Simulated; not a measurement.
# SrCl2 (Fm-3m): the host for defect calculations

Aim: the runs on the perfect crystal SrCl2 (Fm-3m) that a defect calculation needs first.

Program: an electronic-structure code. Level of theory: plane-wave PAW DFT, PBE; relaxation of the host's cell and atoms, in the first sound run; inputs show where later runs differ. Results are calculated unless marked as measured.

Most raw output is cut from this account.

## 1. Set-up

It takes space group Fm-3m (No. 225, cubic). The conventional cell has a = 6.999 Å, b = 6.999 Å, c = 6.999 Å, α = 90.00°, β = 90.00°, γ = 90.00°. Sr has 8 Cl at 3.03 Å nearest. Cl has 4 Sr at 3.03 Å nearest. Farther neighbours and most contacts between anions are not listed.

## 2. Host cell relaxation

Cell and atoms are relaxed together, until forces and stress fall under their thresholds.

File cell/input.yaml:

```yaml
crystal:
  lattice:
    - [0.0, 3.4997473, 3.4997473]
    - [3.4997473, 0.0, 3.4997473]
    - [3.4997473, 3.4997473, 0.0]
  atoms:
    - { symbol: Sr, position: [0.0, 0.0, 0.0] }
    - { symbol: Cl, position: [0.75, 0.75, 0.75] }
    - { symbol: Cl, position: [0.25, 0.25, 0.25] }
basis:
  ecutwfc: 420
  xc_grid: 2
hamiltonian:
  xc: pbe
kpoints:
  mp_grid: { grid: [7, 7, 7] }
scf:
  occupations: { method: fixed }
  max_iter: 100
relax:
  f_tol: 0.005
  max_steps: 60
  cell: {}
output:
  forces: true
  stress: true
checkpoint:
  write: "../cell.run"
  compress: false
  write_wavefunctions: false
  write_every: 100000
```

Launch:

```
$ dft run input.yaml --threads 4 --pin off --max-ram 9420MiB --backend cpu --events-out ev --progress --plain --runs-dir out
```

Wall time 1.4 s (4 threads of Arm Neoverse V1, shared host); peak memory 0.34 GiB.

Relaxation path:

```csv
step,energy less that of the first step (eV),largest force component (eV/Å),pressure (GPa),volume (Å³)
1,0.0000,0.0000,0.62,85.73
2,-0.0029,0.0000,0.03,87.18
3*,-0.0029,0.0000,0.03,87.18
```

Relaxation steps marked * repeat the geometry before them on a plane-wave basis chosen anew for their cell, so energy and pressure can jump there.

Forces are held to the 48 operations that the run works with; a distortion that breaks them can't arise in this run.

```csv
"conventional cell, symmetrised",before,after,change
a (Å),6.999,7.039,+0.6 %
b (Å),6.999,7.039,+0.6 %
c (Å),6.999,7.039,+0.6 %
volume (Å³/atom),28.58,29.06,+1.7 %
```

Final coordinates:

```xyz
3
Lattice="0.0000 3.5194 3.5194 3.5194 0.0000 3.5194 3.5194 3.5194 0.0000" Properties=species:S:1:pos:R:3 pbc="T T T"
Sr    0.0000    0.0000    0.0000
Cl    5.2791    5.2791    5.2791
Cl    1.7597    1.7597    1.7597
```

This step gave:

| Quantity | Value |
| --- | --- |
| pressure | 0.03469 GPa |

The relaxation ends with a pressure of 0.03 GPa.

## 3. Defect free supercell relaxed in its symmetry

This cell, the one that will hold the defects, is built from the relaxed host. Symmetry fixes every atom, so this run gives the energy of the symmetric cell at the supercell's k-points, the reference for the test of stability.

This step: plane-wave PAW DFT, PBE; relaxation of the defect-free supercell in its symmetry.

System of this step: SrCl2 (Fm-3m). The structure is cubic, space group Fm-3m (No. 225). Conventional cell: a = 7.039 Å, b = 7.039 Å, c = 7.039 Å, α = 90.00°, β = 90.00°, γ = 90.00°. Sr has 8 Cl at 3.05 Å nearest. Nearest to Cl lie 4 Sr at 3.05 Å. Farther neighbours and most contacts between anions are not listed.

File pristine.symmetric/input.yaml:

```yaml
crystal:
  lattice:
    - [0.0, 7.0387726672, 7.0387726672]
    - [7.0387726672, 0.0, 7.0387726672]
    - [7.0387726672, 7.0387726672, 0.0]
  atoms:
    - { symbol: Sr, position: [0.0, 0.0, 0.0] }
    - { symbol: Cl, position: [0.375, 0.375, 0.375] }
    - { symbol: Cl, position: [0.125, 0.125, 0.125] }
    - { symbol: Sr, position: [0.0, 0.0, 0.5] }
    - { symbol: Cl, position: [0.375, 0.375, 0.875] }
    - { symbol: Cl, position: [0.125, 0.125, 0.625] }
    - { symbol: Sr, position: [0.0, 0.5, 0.0] }
    - { symbol: Cl, position: [0.375, 0.875, 0.375] }
    - { symbol: Cl, position: [0.125, 0.625, 0.125] }
    - { symbol: Sr, position: [0.0, 0.5, 0.5] }
    - { symbol: Cl, position: [0.375, 0.875, 0.875] }
    - { symbol: Cl, position: [0.125, 0.625, 0.625] }
    - { symbol: Sr, position: [0.5, 0.0, 0.0] }
    - { symbol: Cl, position: [0.875, 0.375, 0.375] }
    - { symbol: Cl, position: [0.625, 0.125, 0.125] }
    - { symbol: Sr, position: [0.5, 0.0, 0.5] }
    - { symbol: Cl, position: [0.875, 0.375, 0.875] }
    - { symbol: Cl, position: [0.625, 0.125, 0.625] }
    - { symbol: Sr, position: [0.5, 0.5, 0.0] }
    - { symbol: Cl, position: [0.875, 0.875, 0.375] }
    - { symbol: Cl, position: [0.625, 0.625, 0.125] }
    - { symbol: Sr, position: [0.5, 0.5, 0.5] }
    - { symbol: Cl, position: [0.875, 0.875, 0.875] }
    - { symbol: Cl, position: [0.625, 0.625, 0.625] }
basis:
  ecutwfc: 420
  xc_grid: 2
hamiltonian:
  xc: pbe
kpoints:
  mp_grid: { grid: [1, 1, 1] }
scf:
  occupations: { method: fermi_dirac, width: 0.01 }
  max_iter: 100
  lower_state_search: "off"
output:
  forces: true
relax:
  f_tol: 0.015
  max_steps: 60
  escape_saddle: false
checkpoint:
  write: "../pristine.symmetric.run"
  compress: false
  write_wavefunctions: false
  write_every: 100000
```

Run time: 1.9 s. Hardware: 4 threads; peak memory 0.69 GiB; 6.6 s of CPU time.

The forces vanish from the start, and no atom moves.

## 4. Defect free supercell relaxed from displaced atoms

This step: plane-wave PAW DFT, PBE; relaxation of the defect-free supercell from random displacements, a test of the host's stability.

pristine.rattled/input.yaml, as its differences from pristine.symmetric/input.yaml of step 3:

```diff
@@ -45,6 +45,6 @@
   f_tol: 0.015
-  max_steps: 60
-  escape_saddle: false
+  max_steps: 120
+  random_displacement: { amplitude: 0.06, seed: 61 }
 checkpoint:
-  write: "../pristine.symmetric.run"
+  write: "../pristine.rattled.run"
   compress: false
```

The job ended after 6.2 s (4 threads; peak memory 0.69 GiB).

Step by step:

```csv
step,energy less that of the first step (eV),largest force component (eV/Å)
1,0.0000,0.3204
2,-0.1072,0.1347
3,-0.1308,0.0047
4,-0.1308,0.0047
```

The relaxed structure:

```xyz
24
Lattice="0.0000 7.0388 7.0388 7.0388 0.0000 7.0388 7.0388 7.0388 0.0000" Properties=species:S:1:pos:R:3 pbc="T T T"
Sr   -0.0017    0.0045   -0.0001
Cl    5.2793    5.2780    5.2832
Cl    1.7607    1.7594    1.7642
Sr    3.5182    3.5239   -0.0017
Cl    8.7955    8.8087    5.2835
Cl    5.2743    5.2884    1.7640
Sr    3.5184    0.0050    3.5182
Cl    8.7945    5.2775    8.7925
Cl    5.2752    1.7596    5.2731
Sr    7.0368    3.5229    3.5180
Cl   12.3188    8.8076    8.7915
Cl    8.7994    5.2887    5.2731
Sr   -0.0021    3.5239    3.5184
Cl    5.2797    8.8079    8.7916
Cl    1.7595    5.2891    5.2733
Sr    3.5176    7.0433    3.5196
Cl    8.7940   12.3170    8.7930
Cl    5.2756    8.7982    5.2723
Sr    3.5168    3.5241    7.0386
Cl    8.7941    8.8083   12.3230
Cl    5.2751    5.2885    8.8020
Sr    7.0376    7.0428    7.0368
Cl   12.3185   12.3184   12.3220
Cl    8.7992    8.7961    8.8030
```

The relaxation ends 5.5 meV an atom lower than the displaced start, with a largest force component of 0.0047 eV/Å.

## 5. Host on a dense mesh

This step: plane-wave PAW DFT, PBE; single point of the defect-free host, a test of the k-point sampling.

System of this step: SrCl2 (Fm-3m). It takes space group Fm-3m (No. 225, cubic). The conventional cell has a = 7.039 Å, b = 7.039 Å, c = 7.039 Å, α = 90.00°, β = 90.00°, γ = 90.00°. Sr has 8 Cl at 3.05 Å nearest. Nearest to Cl lie 4 Sr at 3.05 Å. Farther neighbours and most contacts between anions are not listed.

File dense/input.yaml:

```yaml
crystal:
  lattice:
    - [0.0, 3.5193863336, 3.5193863336]
    - [3.5193863336, 0.0, 3.5193863336]
    - [3.5193863336, 3.5193863336, 0.0]
  atoms:
    - { symbol: Sr, position: [0.0, 0.0, 0.0] }
    - { symbol: Cl, position: [0.75, 0.75, 0.75] }
    - { symbol: Cl, position: [0.25, 0.25, 0.25] }
basis:
  ecutwfc: 420
  xc_grid: 2
hamiltonian:
  xc: pbe
kpoints:
  mp_grid: { grid: [7, 7, 7] }
scf:
  occupations: { method: fermi_dirac, width: 0.01 }
  max_iter: 100
  lower_state_search: "off"
checkpoint:
  write: "../dense.run"
  compress: false
  write_wavefunctions: false
  write_every: 100000
```

The job ended after 0.5 s (4 threads; peak memory 0.36 GiB).

## 6. Defect free supercell at the zone centre

The supercell is run at the zone centre, to see how far that sampling misses the dense mesh.

System of this step: SrCl2 (Fm-3m). Symmetry: Fm-3m, No. 225, cubic system. The conventional cell has a = 7.039 Å, b = 7.039 Å, c = 7.039 Å, α = 90.00°, β = 90.00°, γ = 90.00°. Nearest to Sr lie 8 Cl at 3.05 Å. Nearest to Cl lie 4 Sr at 3.05 Å. Farther neighbours and most contacts between anions are not listed.

pristine.sampling_gamma/input.yaml, as its differences from pristine.rattled/input.yaml of step 4:

```diff
@@ -41,10 +41,4 @@
   lower_state_search: "off"
-output:
-  forces: true
-relax:
-  f_tol: 0.015
-  max_steps: 120
-  random_displacement: { amplitude: 0.06, seed: 61 }
 checkpoint:
-  write: "../pristine.rattled.run"
+  write: "../pristine.sampling_gamma.run"
   compress: false
```

Wall time 1.6 s (4 threads); peak memory 0.68 GiB; 5.9 s of CPU time.

## 7. Defect free supercell at the quarter point

The supercell is run at one point off the zone centre, to see how far that sampling misses the dense mesh.

pristine.sampling_quarter/input.yaml, as its differences from pristine.sampling_gamma/input.yaml of step 6:

```diff
@@ -36,3 +36,3 @@
 kpoints:
-  mp_grid: { grid: [1, 1, 1] }
+  mp_grid: { grid: [1, 1, 1], shift: [0.25, 0.25, 0.25] }
 scf:
@@ -42,3 +42,3 @@
 checkpoint:
-  write: "../pristine.sampling_gamma.run"
+  write: "../pristine.sampling_quarter.run"
   compress: false
```

The job ended after 1.6 s (4 threads; peak memory 0.84 GiB).

## 8. What came out

| Item | Value |
| --- | --- |
| primitive cell vectors, lengths | 4.977, 4.977, 4.977 Å |
| supercell relaxed in its symmetry less the displaced and relaxed one | 0.000 eV |
| energy an atom at the zone centre alone less that on the dense mesh | 0.012 eV |
| energy an atom at one point at (¼, ¼, ¼) less that on the dense mesh | 0.004 eV |

What this shows: Step 2: The cell grew by 1.7 % in volume. Step 4: The energy fell by 0.131 eV from the randomly displaced start; against the sites as typed, Cl24 ends farthest off, by 0.01 Å, once the mean shift is taken out. The displaced cell ends within 0.01 eV of the symmetric one relaxed in its symmetry, so no lower structure shows in this supercell. All at zero temperature.

[Logs are printed without paths, hosts, clocks, repeated set-up lines and the standing remarks that a program may print on its own settings, such as how far it seeks lower states.]

[Hosts, paths, dates, database ids (printed as entryN), source tags and the programs' standing remarks are cut or masked in the printed files.]

[Runs of the host that timed out are not shown.]

[For some hosts the program warned that the k-mesh of the response run may be too coarse for force constants and the static dielectric constant; such warnings are not always shown.]
